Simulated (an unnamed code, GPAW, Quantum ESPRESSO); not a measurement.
# Simulated XPS, UPS and emission spectra of CsSnBr3, part 5 of 11

Wanted: projected DOS of CsSnBr3, weighted into photoemission and X-ray emission spectra, at several levels of theory.

unnamed code, Quantum ESPRESSO 7.5 and GPAW 26.7.0; DFT, PBEsol, plane-wave PAW, default files, scalar-relativistic (the session's first sound run).

So far. Step 2 (Self-consistent run, DOS and bands): At this level the gap is 0.42 eV on the path. Step 4 (With LDA): At this level the gap is 0.43 eV on the path.

### Step 7. Quantum ESPRESSO: self-consistent run

This step: DFT, PBEsol, plane waves, ultrasoft GBRV pseudopotentials, scalar-relativistic (Quantum ESPRESSO 7.5).

The main run's cell is run in Quantum ESPRESSO, with other potentials, to see which digits hang on the program.

Contents of scf.in:

```
&control
  calculation = 'scf'
  prefix = 'pes'
  outdir = './tmp'
  pseudo_dir = './pp'
  tprnfor = .true.
  tstress = .true.
/
&system
  ibrav = 0
  nat = 5
  ntyp = 3
  ecutwfc = 40.0
  ecutrho = 200.0
  occupations = 'smearing'
  nbnd = 36
  smearing = 'fd'
  degauss = 0.00147
/
&electrons
  conv_thr = 5e-09
  mixing_beta = 0.5
  electron_maxstep = 120
/
ATOMIC_SPECIES
Cs 132.9055 cs_pbesol_v1.uspp.F.UPF
Sn 118.7100 sn_pbesol_v1.4.uspp.F.UPF
Br 79.9040 br_pbesol_v1.4.uspp.F.UPF
CELL_PARAMETERS angstrom
 5.839005610 0.000000000 0.000000000
 0.000000000 5.839005610 0.000000000
 0.000000000 0.000000000 5.839005610
ATOMIC_POSITIONS crystal
Cs 0.000000000 0.000000000 0.000000000
Sn 0.500000000 0.500000000 0.500000000
Br 0.000000000 0.500000000 0.500000000
Br 0.500000000 0.500000000 0.000000000
Br 0.500000000 0.000000000 0.500000000
K_POINTS automatic
4 4 4 0 0 0
```

Launch:

```
$ OMP_NUM_THREADS=1 mpirun -n 4 pw.x -nk 4 -in scf.in > scf.out
```

The program printed:

```text
Program PWSCF v.7.5 starts

     This program is part of the open-source Quantum ESPRESSO suite
     for quantum simulation of materials; please cite
         "P. Giannozzi et al., J. Phys.:Condens. Matter 21 395502 (2009);
         "P. Giannozzi et al., J. Phys.:Condens. Matter 29 465901 (2017);
         "P. Giannozzi et al., J. Chem. Phys. 152 154105 (2020);
          URL
     in publications or presentations arising from this work. More details at

     Parallel version (MPI & OpenMP), running on       4 processor cores
     Number of MPI processes:                 4
     Threads/MPI process:                     1

     MPI processes distributed on     1 nodes
     86069 MiB available memory on the printing compute node when the environment starts

     Current dimensions of program PWSCF are:
     Max number of different atomic species (ntypx) = 10
     Max number of k-points (npk) =  40000
     Max angular momentum in pseudopotentials (lmaxx) =  4
     Message from routine setup:
     using ibrav=0 with symmetry is DISCOURAGED, use correct ibrav instead

     K-points division:     npool     =       4
     Subspace diagonalization in iterative solution of the eigenvalue problem:
     a serial algorithm will be used

     G-vector sticks info
     --------------------
     sticks:   dense  smooth     PW     G-vecs:    dense   smooth      PW
     Sum        1933    1565    437                64085    45961    7123

     Using Slab Decomposition

     bravais-lattice index     =            0
     lattice parameter (alat)  =      11.0341  a.u.
     unit-cell volume          =    1343.4245 (a.u.)^3
     number of atoms/cell      =            5
     number of atomic types    =            3
     number of electrons       =        44.00
     number of Kohn-Sham states=           36
     kinetic-energy cutoff     =      40.0000  Ry
     charge density cutoff     =     200.0000  Ry
     scf convergence threshold =      5.0E-09
     mixing beta               =       0.5000
     number of iterations used =            8  plain     mixing
     Exchange-correlation= SLA  PW   PSX  PSC
                           (   1   4  10   8   0   0   0)

     celldm(1)=  11.034121  celldm(2)=   0.000000  celldm(3)=   0.000000
     celldm(4)=   0.000000  celldm(5)=   0.000000  celldm(6)=   0.000000

     crystal axes: (cart. coord. in units of alat)
               a(1) = (   1.000000   0.000000   0.000000 )
               a(2) = (   0.000000   1.000000   0.000000 )
               a(3) = (   0.000000   0.000000   1.000000 )

     reciprocal axes: (cart. coord. in units 2 pi/alat)
               b(1) = (  1.000000  0.000000  0.000000 )
               b(2) = (  0.000000  1.000000  0.000000 )
               b(3) = (  0.000000  0.000000  1.000000 )

     PseudoPot. # 1 for Cs read from file:
     ./pp/cs_pbesol_v1.uspp.F.UPF
     Pseudo is Ultrasoft + core correction, Zval =  9.0
     Generated by new atomic code, or converted to UPF format
     Using radial grid of  905 points,  6 beta functions with:
                l(1) =   0
                l(2) =   0
                l(3) =   1
                l(4) =   1
                l(5) =   2
                l(6) =   2
     Q(r) pseudized with  6 coefficients,  rinner =    1.500   1.500   1.500
                                                       1.500   1.500

     PseudoPot. # 2 for Sn read from file:
     ./pp/sn_pbesol_v1.4.uspp.F.UPF
     Pseudo is Ultrasoft + core correction, Zval = 14.0
     Generated by new atomic code, or converted to UPF format
     Using radial grid of  891 points,  6 beta functions with:
                l(1) =   0
                l(2) =   0
                l(3) =   1
                l(4) =   1
                l(5) =   2
                l(6) =   2
     Q(r) pseudized with  8 coefficients,  rinner =    1.350   1.350   1.350
                                                       1.350   1.350

     PseudoPot. # 3 for Br read from file:
     ./pp/br_pbesol_v1.4.uspp.F.UPF
     Pseudo is Ultrasoft + core correction, Zval =  7.0
     Generated by new atomic code, or converted to UPF format
     Using radial grid of  879 points,  6 beta functions with:
                l(1) =   0
                l(2) =   0
                l(3) =   1
                l(4) =   1
                l(5) =   2
                l(6) =   2
     Q(r) pseudized with  8 coefficients,  rinner =    1.200   1.200   1.200
                                                       1.200   1.200

     atomic species   valence    mass     pseudopotential
     Cs                9.00   132.90550     Cs( 1.00)
     Sn               14.00   118.71000     Sn( 1.00)
     Br                7.00    79.90400     Br( 1.00)

     48 Sym. Ops., with inversion, found

   Cartesian axes

     site n.     atom                  positions (alat units)
         1        Cs     tau(   1) = (   0.0000000   0.0000000   0.0000000  )
         2        Sn     tau(   2) = (   0.5000000   0.5000000   0.5000000  )
         3        Br     tau(   3) = (   0.0000000   0.5000000   0.5000000  )
         4        Br     tau(   4) = (   0.5000000   0.5000000   0.0000000  )
         5        Br     tau(   5) = (   0.5000000   0.0000000   0.5000000  )

     number of k points=    10  Fermi-Dirac smearing, width (Ry)=  0.0015
                       cart. coord. in units 2pi/alat
        k(    1) = (   0.0000000   0.0000000   0.0000000), wk =   0.0312500
        k(    2) = (   0.0000000   0.0000000   0.2500000), wk =   0.1875000
        k(    3) = (   0.0000000   0.0000000  -0.5000000), wk =   0.0937500
        k(    4) = (   0.0000000   0.2500000   0.2500000), wk =   0.3750000
        k(    5) = (   0.0000000   0.2500000  -0.5000000), wk =   0.3750000
        k(    6) = (   0.0000000  -0.5000000  -0.5000000), wk =   0.0937500
        k(    7) = (   0.2500000   0.2500000   0.2500000), wk =   0.2500000
        k(    8) = (   0.2500000   0.2500000  -0.5000000), wk =   0.3750000
        k(    9) = (   0.2500000  -0.5000000  -0.5000000), wk =   0.1875000
        k(   10) = (  -0.5000000  -0.5000000  -0.5000000), wk =   0.0312500

     Dense  grid:    64085 G-vectors     FFT dimensions: (  50,  50,  50)

     Smooth grid:    45961 G-vectors     FFT dimensions: (  45,  45,  45)

     Initial potential from superposition of free atoms

     starting charge      42.9622, renormalised to      44.0000
     Starting wfcs are   34 randomized atomic wfcs +    2 random wfcs

     Self-consistent Calculation

     iteration #  1     ecut=    40.00 Ry     beta= 0.50
     Davidson diagonalization with overlap
     ethr =  1.00E-02,  avg # of iterations =  7.2

     Threshold (ethr) on eigenvalues was too large:
     Diagonalizing with lowered threshold

     Davidson diagonalization with overlap
     ethr =  4.09E-04,  avg # of iterations =  6.6

     total energy              =    -343.73504859 Ry
     estimated scf accuracy    <       0.19860532 Ry

     iteration #  2     ecut=    40.00 Ry     beta= 0.50
     Davidson diagonalization with overlap
     ethr =  4.51E-04,  avg # of iterations =  2.0

     total energy              =    -343.77655409 Ry
     estimated scf accuracy    <       0.01129178 Ry

     iteration #  3     ecut=    40.00 Ry     beta= 0.50
     Davidson diagonalization with overlap
     ethr =  2.57E-05,  avg # of iterations = 11.6

     total energy              =    -343.77919838 Ry
     estimated scf accuracy    <       0.00162836 Ry

     iteration #  4     ecut=    40.00 Ry     beta= 0.50
     Davidson diagonalization with overlap
     ethr =  3.70E-06,  avg # of iterations = 10.3

     total energy              =    -343.77970767 Ry
     estimated scf accuracy    <       0.00012480 Ry

     iteration #  5     ecut=    40.00 Ry     beta= 0.50
     Davidson diagonalization with overlap
     ethr =  2.84E-07,  avg # of iterations =  4.4

     total energy              =    -343.77974242 Ry
     estimated scf accuracy    <       0.00000394 Ry

     iteration #  6     ecut=    40.00 Ry     beta= 0.50
     Davidson diagonalization with overlap
     ethr =  8.96E-09,  avg # of iterations =  7.2

     total energy              =    -343.77974833 Ry
     estimated scf accuracy    <       0.00000034 Ry

     iteration #  7     ecut=    40.00 Ry     beta= 0.50
     Davidson diagonalization with overlap
     ethr =  7.84E-10,  avg # of iterations =  9.8

     total energy              =    -343.77974878 Ry
     estimated scf accuracy    <       0.00000009 Ry

     iteration #  8     ecut=    40.00 Ry     beta= 0.50
     Davidson diagonalization with overlap
     ethr =  2.09E-10,  avg # of iterations =  4.0

     End of self-consistent calculation

          k = 0.0000 0.0000 0.0000 (  5743 PWs)   bands (ev):

   -17.7989 -17.7020 -17.7020 -17.6729 -17.6729 -17.6729 -11.1984 -10.6676
   -10.6676  -4.5728  -4.5728  -4.5728  -1.9118  -0.8300  -0.8300  -0.8300
     1.4414   1.4414   1.4414   1.5733   1.5733   1.5733   6.5554   7.6526
     7.6526   8.2836   8.2836   8.2836   9.2863   9.2863   9.2863  11.0241
    11.0241  11.0241  13.3911  13.3911

          k = 0.0000 0.0000 0.2500 (  5714 PWs)   bands (ev):

   -17.7983 -17.7020 -17.6989 -17.6730 -17.6730 -17.6729 -11.1400 -10.7422
   -10.6665  -4.5657  -4.5656  -4.5656  -2.6299  -0.7848  -0.7848   0.2773
     1.3588   1.3588   1.3705   1.5061   1.5061   1.6670   7.1356   7.5838
     8.0409   8.1143   8.5111   8.5906   8.5906   9.3394   9.3394  10.3014
    11.2327  11.2327  11.8489  12.7168

          k = 0.0000 0.0000-0.5000 (  5750 PWs)   bands (ev):

   -17.7977 -17.7020 -17.6958 -17.6732 -17.6732 -17.6729 -11.0430 -10.8556
   -10.6655  -4.5591  -4.5583  -4.5583  -2.9986  -0.7361  -0.7361   0.7431
     1.2602   1.2602   1.3032   1.4550   1.4550   2.4267   5.8380   8.0293
     8.6241   8.7119   8.7119   8.7176   9.0038   9.4648  10.1214  10.1214
    10.3491  10.5520  10.5520  11.7457

          k = 0.0000 0.2500 0.2500 (  5752 PWs)   bands (ev):

   -17.7978 -17.7005 -17.6973 -17.6731 -17.6731 -17.6730 -11.0854 -10.7643
   -10.7090  -4.5770  -4.5596  -4.5592  -3.1335  -0.7275  -0.1032   0.4588
     1.0828   1.3038   1.3991   1.4430   1.6795   1.8540   7.2137   7.3073
     7.7584   8.3840   8.4718   8.4829   8.9354   9.3688   9.4741  10.4793
    10.6526  11.4514  11.9620  11.9904

          k = 0.0000 0.2500-0.5000 (  5758 PWs)   bands (ev):

[...]
10.6021  10.9341  11.0538  11.6565

          k = 0.0000-0.5000-0.5000 (  5712 PWs)   bands (ev):

[...]
10.4594  10.6617  11.4580  11.4580

          k = 0.2500 0.2500 0.2500 (  5740 PWs)   bands (ev):

[...]
11.1980  11.1988  11.4699  11.8323

          k = 0.2500 0.2500-0.5000 (  5728 PWs)   bands (ev):

[...]
10.8388  11.0761  11.2613  12.0104

          k = 0.2500-0.5000-0.5000 (  5736 PWs)   bands (ev):

   -17.7963 -17.6958 -17.6926 -17.6733 -17.6732 -17.6732 -10.8561 -10.8544
   -10.8544  -4.5975  -4.5975  -4.5799  -4.1339   0.2578   0.5586   0.7884
     0.7884   1.1334   1.6583   1.6583   1.9402   3.6120   5.1068   5.1068
     6.7485   8.5076   8.9369   9.0058   9.0058   9.5982  10.2389  10.9102
    10.9103  11.4229  11.6041  11.6041

          k =-0.5000-0.5000-0.5000 (  5832 PWs)   bands (ev):

   -17.7958 -17.6926 -17.6926 -17.6734 -17.6734 -17.6734 -10.8520 -10.8520
   -10.8520  -4.6116  -4.6116  -4.6116  -4.4152   0.6659   0.6659   0.6659
     1.1368   1.1368   1.9464   1.9464   1.9464   4.4091   4.8277   4.8277
     4.8277   8.0622   8.7310   8.7310   8.7310  10.0545  10.0545  11.5681
    11.5681  11.5681  12.0687  12.0687

     the Fermi energy is     4.6074 ev

!    total energy              =    -343.77974883 Ry
     estimated scf accuracy    <          4.2E-09 Ry
     smearing contrib. (-TS)   =      -0.00000005 Ry
     internal energy E=F+TS    =    -343.77974878 Ry

     The total energy is F=E-TS. E is the sum of the following terms:
     one-electron contribution =    -125.81040201 Ry
     hartree contribution      =      81.54481357 Ry
     xc contribution           =    -131.58373924 Ry
     ewald contribution        =    -167.93042110 Ry

     convergence has been achieved in   8 iterations

     Forces acting on atoms (cartesian axes, Ry/au):

     atom    1 type  1   force =     0.00000000    0.00000000    0.00000000
     atom    2 type  2   force =     0.00000000    0.00000000    0.00000000
     atom    3 type  3   force =     0.00000000    0.00000000    0.00000000
     atom    4 type  3   force =     0.00000000    0.00000000    0.00000000
     atom    5 type  3   force =     0.00000000    0.00000000    0.00000000

     Total force =     0.000000     Total SCF correction =     0.000000

     Computing stress (Cartesian axis) and pressure

          total   stress  (Ry/bohr**3)                   (kbar)     P=       -6.60
  -0.00004483   0.00000000   0.00000000           -6.60        0.00        0.00
   0.00000000  -0.00004483   0.00000000            0.00       -6.60        0.00
   0.00000000   0.00000000  -0.00004483            0.00        0.00       -6.60

     XML data file, charge density, pseudopotentials, collected wavefunctions

     Called by init_run:

     Called by electrons:

     Called by c_bands:

     Called by *egterg:

     Called by h_psi:

     General routines

     Parallel routines

=------------------------------------------------------------------------------=
   JOB DONE.
=------------------------------------------------------------------------------=
```

This step gave:

```yaml
free_energy: -4677.3618 eV
fermi_energy: 4.607 eV
pressure: -0.6600 GPa
gap_on_the_k_mesh: 0.4186 eV
```

At this level the gap is 0.42 eV on the k-mesh of the self-consistent run, which can miss the band edges.

(Continued in part 6 of 11.)

[Logs are printed without paths, hosts, clocks, repeated set-up lines and the standing remarks that a program may print on its own settings, such as how far it seeks lower states.]

[Hosts, paths, dates, database ids (printed as entryN), source tags and the programs' standing remarks are cut or masked in the printed files.]

[Maps of the electrostatic potential energy from the unnamed code leave out the sawtooth potential of an applied field or a dipole correction, so their vacuum need not be flat; work functions include it.]

[Peak lists hold at most the 14 tallest peaks of each spectrum; further lines can be left out.]
